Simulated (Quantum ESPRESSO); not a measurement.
# FeBO3: which magnetic order is lowest, part 2 of 2

Aim: find out which collinear order of FeBO3 costs least.

Quantum ESPRESSO 7.5; LDA; plane waves with GBRV 1.5 LDA potentials, no spin-orbit coupling.

So far, absolute magnetization (μB): step 2 (run 1, typed as ferro ++) 8.85.

**3. Run 2 (antiferro +−)**

The input, pw.in:

```
&CONTROL
  calculation = 'scf'
  prefix = 'pwscf'
  outdir = './tmp'
  pseudo_dir = './pseudo'
  disk_io = 'nowf'
/
&SYSTEM
  ibrav = 0
  nat = 10
  ntyp = 4
  ecutwfc = 40
  ecutrho = 280
  nbnd = 50
  occupations = 'smearing'
  smearing = 'fd'
  degauss = 0.00367493
  nspin = 2
  starting_magnetization(1) = 0.25
  starting_magnetization(2) = -0.25
  starting_magnetization(3) = 0
  starting_magnetization(4) = 0
/
&ELECTRONS
  conv_thr = 2d-08
  electron_maxstep = 150
  mixing_beta = 0.3
/
ATOMIC_SPECIES
Fe1    55.8450 fe_lda_v1.5.uspp.F.UPF
Fe2    55.8450 fe_lda_v1.5.uspp.F.UPF
B      10.8100 b_lda_v1.4.uspp.F.UPF
O      15.9990 o_lda_v1.2.uspp.F.UPF
CELL_PARAMETERS angstrom
   2.3130000000    1.3354111726    4.8310000000
  -2.3130000000    1.3354111726    4.8310000000
   0.0000000000   -2.6708223453    4.8310000000
ATOMIC_POSITIONS crystal
Fe1     0.0000000000    0.0000000000    0.0000000000
Fe2     0.5000000000    0.5000000000    0.5000000000
B       0.2500000000    0.2500000000    0.2500000000
B       0.7500000000    0.7500000000    0.7500000000
O       0.5481000000    0.9519000000    0.2500000000
O       0.2500000000    0.5481000000    0.9519000000
O       0.9519000000    0.2500000000    0.5481000000
O       0.4519000000    0.0481000000    0.7500000000
O       0.7500000000    0.4519000000    0.0481000000
O       0.0481000000    0.7500000000    0.4519000000
K_POINTS automatic
6 6 6 0 0 0
```

Launch:

```bash
$ OMP_NUM_THREADS=1 mpirun -n 4 pw.x -nk 4 -in pw.in > pw.out
```

The program printed:

```text
[banner, memory and clock lines left out]
Program PWSCF v.7.5 starts

     Message from routine setup:
     using ibrav=0 with symmetry is DISCOURAGED, use correct ibrav instead

     bravais-lattice index     =            0
     lattice parameter (alat)  =      10.4315  a.u.
     unit-cell volume          =     604.1928 (a.u.)^3
     number of atoms/cell      =           10
     number of atomic types    =            4
     number of electrons       =        74.00
     number of Kohn-Sham states=           50
     kinetic-energy cutoff     =      40.0000  Ry
     charge density cutoff     =     280.0000  Ry
     scf convergence threshold =      2.0E-08
     mixing beta               =       0.3000
     number of iterations used =            8  plain     mixing
     Exchange-correlation= SLA  PZ   NOGX NOGC
                           (   1   1   0   0   0   0   0)

     celldm(1)=  10.431537  celldm(2)=   0.000000  celldm(3)=   0.000000
     celldm(4)=   0.000000  celldm(5)=   0.000000  celldm(6)=   0.000000

     crystal axes: (cart. coord. in units of alat)
               a(1) = (   0.419012   0.241917   0.875160 )
               a(2) = (  -0.419012   0.241917   0.875160 )
               a(3) = (   0.000000  -0.483833   0.875160 )

     reciprocal axes: (cart. coord. in units 2 pi/alat)
               b(1) = (  1.193284  0.688943  0.380883 )
               b(2) = ( -1.193284  0.688943  0.380883 )
               b(3) = ( -0.000000 -1.377886  0.380883 )

     PseudoPot. # 1 for Fe read from file:
     fe_lda_v1.5.uspp.F.UPF
     Pseudo is Ultrasoft + core correction, Zval = 16.0

     PseudoPot. # 2 for Fe read from file:
     fe_lda_v1.5.uspp.F.UPF
     Pseudo is Ultrasoft + core correction, Zval = 16.0

     PseudoPot. # 3 for B  read from file:
     b_lda_v1.4.uspp.F.UPF
     Pseudo is Ultrasoft + core correction, Zval =  3.0

     PseudoPot. # 4 for O  read from file:
     o_lda_v1.2.uspp.F.UPF
     Pseudo is Ultrasoft + core correction, Zval =  6.0

     atomic species   valence    mass     pseudopotential
     Fe1              16.00    55.84500     Fe( 1.00)
     Fe2              16.00    55.84500     Fe( 1.00)
     B                 3.00    10.81000     B ( 1.00)
     O                 6.00    15.99900     O ( 1.00)

     Starting magnetic structure
     atomic species   magnetization
     Fe1             0.250
     Fe2            -0.250
     B               0.000
     O               0.000

      6 Sym. Ops., with inversion, found

   Cartesian axes

     site n.     atom                  positions (alat units)
         1        Fe1    tau(   1) = (   0.0000000   0.0000000   0.0000000  )
         2        Fe2    tau(   2) = (   0.0000000  -0.0000000   1.3127404  )
         3        B      tau(   3) = (   0.0000000  -0.0000000   0.6563702  )
         4        B      tau(   4) = (   0.0000000  -0.0000000   1.9691107  )
         5        O      tau(   5) = (  -0.1691969   0.2419165   1.5315305  )
         6        O      tau(   6) = (  -0.1249074  -0.2674871   1.5315305  )
         7        O      tau(   7) = (   0.2941043   0.0255706   1.5315305  )
         8        O      tau(   8) = (   0.1691969  -0.2419165   1.0939504  )
         9        O      tau(   9) = (   0.1249074   0.2674871   1.0939504  )
        10        O      tau(  10) = (  -0.2941043  -0.0255706   1.0939504  )

     number of k points=    40  Fermi-Dirac smearing, width (Ry)=  0.0037
                       cart. coord. in units 2pi/alat
        k(    1) = (   0.0000000   0.0000000   0.0000000), wk =   0.0046296
        k(    2) = (  -0.0000000  -0.2296476   0.0634804), wk =   0.0277778
        k(    3) = (  -0.0000000  -0.4592952   0.1269609), wk =   0.0277778
        k(    4) = (   0.0000000   0.6889428  -0.1904413), wk =   0.0138889
        k(    5) = (  -0.1988807  -0.1148238   0.1269609), wk =   0.0277778
        [... 35 further k-points ...]

     Dense  grid:    47815 G-vectors     FFT dimensions: (  60,  60,  60)

     Smooth grid:    20671 G-vectors     FFT dimensions: (  45,  45,  45)

     Check: negative core charge=   -0.000027
     Generating pointlists ...
     new r_m :   0.1516 (alat units)  1.5811 (a.u.) for type    1
     new r_m :   0.1516 (alat units)  1.5811 (a.u.) for type    2
     new r_m :   0.1030 (alat units)  1.0750 (a.u.) for type    3
     new r_m :   0.1030 (alat units)  1.0750 (a.u.) for type    4

     Initial potential from superposition of free atoms

     starting charge      71.9995, renormalised to      74.0000
     Starting wfcs are   58 randomized atomic wfcs

     Self-consistent Calculation

     iteration #  1     ecut=    40.00 Ry     beta= 0.30
     Davidson diagonalization with overlap
     ethr =  1.00E-02,  avg # of iterations =  3.3

     total energy              =    -707.29396009 Ry
     estimated scf accuracy    <       1.24850726 Ry

     total magnetization       =     0.00 Bohr mag/cell
     absolute magnetization    =     8.83 Bohr mag/cell

     iteration #  2     ecut=    40.00 Ry     beta= 0.30
     Davidson diagonalization with overlap
     ethr =  1.69E-03,  avg # of iterations =  2.0

     total energy              =    -707.41349984 Ry
     estimated scf accuracy    <       0.79836974 Ry

     total magnetization       =     0.00 Bohr mag/cell
     absolute magnetization    =     6.55 Bohr mag/cell

     [... further iterations left out ...]

     iteration # 12     ecut=    40.00 Ry     beta= 0.30
     Davidson diagonalization with overlap
     ethr =  4.32E-11,  avg # of iterations =  2.7

     total energy              =    -707.55274546 Ry
     estimated scf accuracy    <       0.00000003 Ry

     total magnetization       =    -0.00 Bohr mag/cell
     absolute magnetization    =     8.06 Bohr mag/cell

     iteration # 13     ecut=    40.00 Ry     beta= 0.30
     Davidson diagonalization with overlap
     ethr =  4.18E-11,  avg # of iterations =  1.1

     Magnetic moment per site  (integrated on atomic sphere of radius R)
     atom   1 (R=0.152)  charge= 13.1140  magn=  3.6133
     atom   2 (R=0.152)  charge= 13.1140  magn= -3.6133
     atom   3 (R=0.103)  charge=  0.7643  magn= -0.0000
     atom   4 (R=0.103)  charge=  0.7643  magn= -0.0000
     atom   5 (R=0.103)  charge=  3.6455  magn=  0.0000
     atom   6 (R=0.103)  charge=  3.6455  magn=  0.0000
     atom   7 (R=0.103)  charge=  3.6455  magn=  0.0000
     atom   8 (R=0.103)  charge=  3.6455  magn=  0.0000
     atom   9 (R=0.103)  charge=  3.6455  magn=  0.0000
     atom  10 (R=0.103)  charge=  3.6455  magn=  0.0000

     End of self-consistent calculation

     [... lines left out ...]
     the Fermi energy is     8.7069 ev

!    total energy              =    -707.55274547 Ry
     estimated scf accuracy    <          5.9E-10 Ry
     smearing contrib. (-TS)   =      -0.00002480 Ry
     internal energy E=F+TS    =    -707.55272067 Ry

     The total energy is F=E-TS. E is the sum of the following terms:
     one-electron contribution =    -376.09292028 Ry
     hartree contribution      =     224.85545894 Ry
     xc contribution           =    -106.83873187 Ry
     ewald contribution        =    -449.47652747 Ry

     total magnetization       =    -0.00 Bohr mag/cell
     absolute magnetization    =     8.06 Bohr mag/cell

     convergence has been achieved in  13 iterations
```

Run time: 55 s. Hardware: 4 MPI ranks of AMD EPYC 7R13 (Zen 3), shared host; peak memory 0.69 GiB.

Spin moment in the atom's sphere by atom:

| atom | spin moment in the atom's sphere (μB) |
| --- | --- |
| Fe1 | 3.61 |
| Fe2 | -3.61 |
| B3 | 0.00 |
| B4 | 0.00 |
| O5 | 0.00 |
| O6 | 0.00 |
| O7 | 0.00 |
| O8 | 0.00 |
| O9 | 0.00 |
| O10 | 0.00 |

Numbers from this step:

- smearing term TS: 3.37e-4 eV
- magnetization: 0 μB
- absolute magnetization: 8.056 μB
- final state: antiferromagnetic

Spin density in the ac plane of the conventional cell at fractional y = 0.333, with atoms of Fe and B and O within 0.2 Å of it.

Ten even steps from '0' (-6.2 e/Å³) to '9' (6.2 e/Å³), each cell a mean:
```
44555554444454
55544554555544
55545555555555
44444555797555
44444555686554
54455455555555
44555444555455
55444555555555
44445555555555
44554455555555
55555544444444
55554444444444
44455545555544
55444554444544
45544444444444
55555444202444
45555544313444
44455444444444
44455445444555
55544444444444
44555444444444
55455444444445
44444555555554
54444555555555
```
Columns run along a (4.6 Å), rows up along c (14.5 Å), edges of the conventional cell, whose origin can differ from the input's. Atoms in or near the plane, at fractional coordinates: Fe at (0.67, 0.83), Fe at (0.67, 0.33), B at (0.67, 0.08), B at (0.67, 0.58), O at (0.96, 0.08), O at (0.00, 0.75), O at (0.04, 0.42), O at (0.37, 0.58), O at (0.33, 0.92), O at (0.30, 0.25).

Valence density in the ac plane of the conventional cell at fractional y = 0.333, with atoms of Fe and B and O within 0.2 Å of it. It is the smooth field of the valence electrons, not physical close to the nuclei.

Ten steps, logarithmic in the rise over the least value, from '_' (0 e/Å³) to '@' (20 e/Å³), each cell a mean:
```
____..::----..______________
__..--**##**==::____________
__..--++****==::--==--::..__
______..::::::==%%@@@@++..__
--::..______..==%%@@%%==::--
##**--..______..::::::::==**
**++--..______________..--++
::....____________________..
______::----::::........____
____..==**##**==--::::::..__
____..--****++==--::::::..__
______..::::....____________
----..__________________..::
##**==..______________..==**
**++--..______..--==--::--++
::....______..==%%@@@@++::::
____..::----::==%%@@%%==..__
__..--**##**==::::::::..____
__..--++****--..____________
____....::....______________
--::..________..........::--
##==::______..::::::--==**##
**==..______..::::::::==++**
::..__________________....::
```
Columns run along a (4.6 Å), rows up along c (14.5 Å), edges of the conventional cell, whose origin can differ from the input's. Atoms in or near the plane, at fractional coordinates: Fe at (0.67, 0.83), Fe at (0.67, 0.33), B at (0.67, 0.08), B at (0.67, 0.58), O at (0.96, 0.08), O at (0.00, 0.75), O at (0.04, 0.42), O at (0.37, 0.58), O at (0.33, 0.92), O at (0.30, 0.25).

**4. Energies of the orders**

An order is kept where moments of 0.15 μB or more survive with the typed signs; meshes match where a doubled cell samples the same k points as the first cell.

Orders:

| start | final state | typed order kept | energy over the lowest (meV a seeded atom) | largest site moment (μB) | net moment (μB a cell of the first run) | mesh matched | CPU time (s) |
| --- | --- | --- | --- | --- | --- | --- | --- |
| ferro ++ | ferromagnetic | yes | 280.3 | 3.542 | 8.85 | yes | 227.7 |
| antiferro +- | antiferromagnetic | yes | 0 | 3.613 | 0 | yes | 220.6 |

**5. Outcome**

```
lowest state found      : antiferromagnetic (from antiferro +-)
largest site moment     : 3.61 μB
next state with moments : ferromagnetic, 280 meV a seeded atom higher
```

What this shows: This is the lowest of 2 collinear or spinless starts, no proof of the ground state. No Hubbard term acts here. In such compounds local and semilocal functionals without one often delocalise the d electrons, and can shrink or lose moments and miss the size, sign and order of the couplings.

[Logs and program files are shortened in this print: banners, set-up blocks, solver, clock and traceback lines can be left out without a mark of their own.]

[Logs are printed without paths, hosts, clocks, repeated set-up lines and the standing remarks that a program may print on its own settings, such as how far it seeks lower states.]

[Hosts, paths, dates, database ids (printed as entryN), source tags and the programs' standing remarks are cut or masked in the printed files.]

[Where a cell is said to come from a database of computed structures, the database is the Materials Project.]
